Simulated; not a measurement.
**Bands by layer and vacuum level of the (110) face of In (6-atom slab)**

Wanted: the bands by layer, the work function or ionisation potential, and valence spectra of the (110) face of In (6-atom slab).

Main program and level: unnamed code; DFT, PBE, plane-wave PAW, default files, scalar-relativistic, in the first sound run; inputs show where later runs differ.

Most raw output is cut from this account.

### Step 1. The starting structure

Symmetry: I4/mmm, No. 139, tetragonal system. The conventional cell has a = 3.251 Å, b = 3.251 Å, c = 4.947 Å, α = 90.00°, β = 90.00°, γ = 90.00°. Nearest to In lie 12 In at 3.25 to 3.38 Å.

Structure file:

```cif
data_structure
_symmetry_space_group_name_H-M 'I4/mmm'
_symmetry_Int_Tables_number 139
_cell_length_a 3.2509
_cell_length_b 3.2509
_cell_length_c 4.9474
_cell_angle_alpha 90.000
_cell_angle_beta 90.000
_cell_angle_gamma 90.000
_cell_volume 52.29
loop_
_atom_site_label
_atom_site_type_symbol
_atom_site_symmetry_multiplicity
_atom_site_Wyckoff_symbol
_atom_site_fract_x
_atom_site_fract_y
_atom_site_fract_z
_atom_site_occupancy
In1 In 2 a 0.00000 0.00000 0.00000 1
```

### Step 2. The crystal that the slab is cut from

The crystal itself, as given and without relaxation, is the reference for what the surface changes.

input.yaml reads:

```yaml
crystal:
  lattice:
    - [-1.62547, 1.62547, 2.4737]
    - [1.62547, -1.62547, 2.4737]
    - [1.62547, 1.62547, -2.4737]
  atoms:
    - { symbol: In, position: [0.0, 0.0, 0.0] }
kpoints:
  mp_grid: { grid: [18, 18, 18] }
scf:
  occupations: { method: fermi_dirac, width: 0.05 }
  n_extra_bands: 12
hamiltonian:
  xc: pbe
  pseudopotentials: { kind: paw }
output:
  forces: true
  stress: true
  efg: { contact_densities: true }
  dos:
    projected: true
    de: 0.05
    e_range: [-30, 12]
    nscf_kmesh: { grid: [24, 24, 24] }
```

Launch:

```
$ dft run input.yaml --threads 2 --pin off --max-ram 6144MiB --backend cpu --events-out ev --progress --plain --runs-dir out
```

Elapsed: 16 s, on 2 threads of Arm Neoverse V1, shared host; peak memory 0.5 GiB; 30 s of CPU time.

This step gave:

```
free energy                                    : -5597.8384 eV
energy at zero smearing                        : -5597.8363 eV
smearing term TS                               : 0.004187 eV
Fermi energy                                   : 10.27 eV
symmetry operations                            : 16
pressure                                       : 2.010 GPa
zero of energy                                 : Fermi level
share of occupied states in no projected shell : 0.0014 of the occupied states in the window
DOS at the Fermi level                         : 0.4098 states/eV/cell
```

Simulated valence spectra by photon energy, shown to 13 eV, since a deeper line would dwarf them at some energies; the 100 % can be that line's tail at the edge; this run's widths, added to any smearing of the DOS itself: Gaussian 0.35 eV, Lorentzian 0.05 eV. Intensity against binding energy, zero at the Fermi level; values in % of the maximum within 13 eV:

```csv
binding energy (eV),21.2 eV,60 eV,1486.7 eV,5950 eV
-1.0,0.548,1.14,1.08,0.638
-0.5,1.41,1.44,2.02,1.47
0.0,37.9,11.3,41.1,37.2
0.5,90.7,24.0,89.5,79.1
1.0,97.0,24.4,88.4,75.6
1.5,70.0,19.6,68.4,59.5
2.0,60.7,20.7,74.0,69.0
2.5,52.1,23.0,81.0,79.3
3.0,45.2,25.6,85.6,85.8
3.5,37.5,27.7,85.0,86.1
4.0,42.6,32.7,96.2,96.6
4.5,45.6,32.4,93.8,92.7
5.0,45.3,27.2,78.7,75.9
5.5,44.1,24.6,71.1,67.7
6.0,42.1,22.4,65.1,61.5
6.5,39.3,20.4,59.6,56.2
7.0,35.7,18.5,54.5,51.4
7.5,31.3,16.8,49.4,46.9
8.0,25.9,15.4,44.2,42.3
8.5,19.2,14.4,38.5,37.3
9.0,10.8,13.7,31.1,30.4
9.5,2.04,11.6,14.4,12.0
10.0,0.245,11.7,6.17,1.58
10.5,0.153,14.7,7.39,1.55
11.0,0.113,19.2,9.49,1.84
11.5,-,26.2,12.8,2.39
12.0,-,37.8,18.4,3.35
12.5,-,59.4,28.9,5.18
```

Maxima picked by a test of local sharpness, so broad peaks and shoulders can be missing; peaks within 0.45 eV of a curve's cut are left out. Valence peaks, by row:

```csv
photon energy (eV),binding energy (eV),height (% of the maximum within 13 eV),main shell,its share (%)
21.2,0.85,100,In 5p,99.84
60,14.55,49375,In 4d,100
60,4.25,34.45,In 5s,47.99
60,0.8,25.1,In 4d,45.34
1487,14.55,23922,In 4d,99.95
1487,4.25,100,In 5s,70.53
1487,2.9,85.88,In 5s,68.06
1487,0.75,92.48,In 5p,52.23
5950,14.55,4227,In 4d,99.76
5950,4.25,100,In 5s,83.63
5950,2.95,85.93,In 5s,81.01
5950,0.7,80.25,In 5s,57.91
```

Recipe: projected DOS times atomic cross section and asymmetry factor (linear light, 0° from the polarisation), occupied states only, Fermi edge at 20 K, a Lorentzian width of 0.05 eV growing by 0 eV per eV of binding energy, and a resolution of 0.35 eV. Curves are cut 10 eV under the photon energy, above any shell that the free atom's threshold puts out of reach, or at the lower edge of the window: 11.2 eV at 21.2 eV, 16.4 eV at 60 eV, 16.4 eV at 1486.7 eV and 16.4 eV at 5950 eV. Matrix elements of the solid and inelastic losses aren't modelled, nor non-dipole terms, which matter above 3 keV.

Share of each shell in the spectrum's area (%), by photon energy:

```csv
shell,21.2 eV,60 eV,1486.7 eV,5950 eV
In 5s,0.4,0.3,2.6,14.9
In 5p,99.6,0.1,1.5,4.8
In 4d,0.0,99.6,95.9,80.3
```

At the Fermi level the DOS is 0.41 states/eV a cell, and on the broadened curves In 5p holds 65 % of the total there.

### Step 3. Relaxing the atoms

System of this step: In. The cell holds 6 atoms: 6 In. Cell: a = 3.377 Å, b = 4.598 Å, c = 25.494 Å, α = 90.0°, β = 90.0°, γ = 132.9°. It derives from In. How the cell was made: stoichiometric; both faces alike. Regions: L1, 1 atom (1 In); L2, 1 atom (1 In); L3, 1 atom (1 In); mid, 1 atom (1 In); rest, 2 atoms (2 In). Vacuum lies along c.

Levels and vacuum steps follow bond lengths, so the atoms are relaxed first. 2 atoms are held to stand for the bulk.

input.yaml reads:

```yaml
crystal:
  lattice:
    - [3.376906444, 0.0, 0.0]
    - [-3.1296723965, 3.3678438885, 0.0]
    - [0.0, 0.0, 25.4938085962]
  atoms:
    - { symbol: In, position: [1.0, 1.0, 0.725423529] }
    - { symbol: In, position: [1.0, 0.5, 0.635254117] }
    - { symbol: In, position: [1.0, 1.0, 0.545084706] }
    - { symbol: In, position: [1.0, 0.5, 0.454915294] }
    - { symbol: In, position: [1.0, 1.0, 0.364745883] }
    - { symbol: In, position: [1.0, 0.5, 0.274576471] }
kpoints:
  mp_grid: { grid: [12, 12, 1] }
scf:
  occupations: { method: fermi_dirac, width: 0.05 }
  n_extra_bands: 8
hamiltonian:
  xc: pbe
  pseudopotentials: { kind: paw }
output:
  forces: true
  write_potential: true
  volumetric_format: []
relax:
  f_tol: 0.03
  max_steps: 45
  constraints: [{ sites: [2, 3] }]
```

The job ended after 44 s (2 threads; peak memory 0.8 GiB; 86 s of CPU time).

Step by step:

```csv
step,energy less that of the first step (eV),largest force component (eV/Å)
1,0.0000,0.1347
2,-0.0115,0.0335
3,-0.0120,0.0013
```

Forces are held to the 8 operations that the run works with; a distortion that breaks them can't arise in this run.

The atoms that moved most (Å):

```csv
atom,dx,dy,dz,length
In6,0.000,0.000,-0.106,0.106
In1,0.000,0.000,0.106,0.106
In5,0.000,0.000,-0.031,0.031
In2,0.000,0.000,0.031,0.031
```

This step gave:

```
free energy               : -33586.5951 eV
energy at zero smearing   : -33586.5839 eV
smearing term TS          : 0.02235 eV
Fermi energy              : 3.770 eV
symmetry operations       : 8
work function, upper face : 3.892 eV
work function, lower face : 3.892 eV
```

The relaxation ends 2.0 meV an atom lower, with a largest force component of 0.0013 eV/Å on the free atoms.

(Part 1 of 3 ends here.)

[Logs are printed without paths, hosts, clocks, repeated set-up lines and the standing remarks that a program may print on its own settings, such as how far it seeks lower states.]

[Hosts, paths, dates, database ids (printed as entryN), source tags and the programs' standing remarks are cut or masked in the printed files.]

[Maps of the electrostatic potential energy from the program leave out the sawtooth potential of an applied field or a dipole correction, so their vacuum need not be flat; work functions include it.]
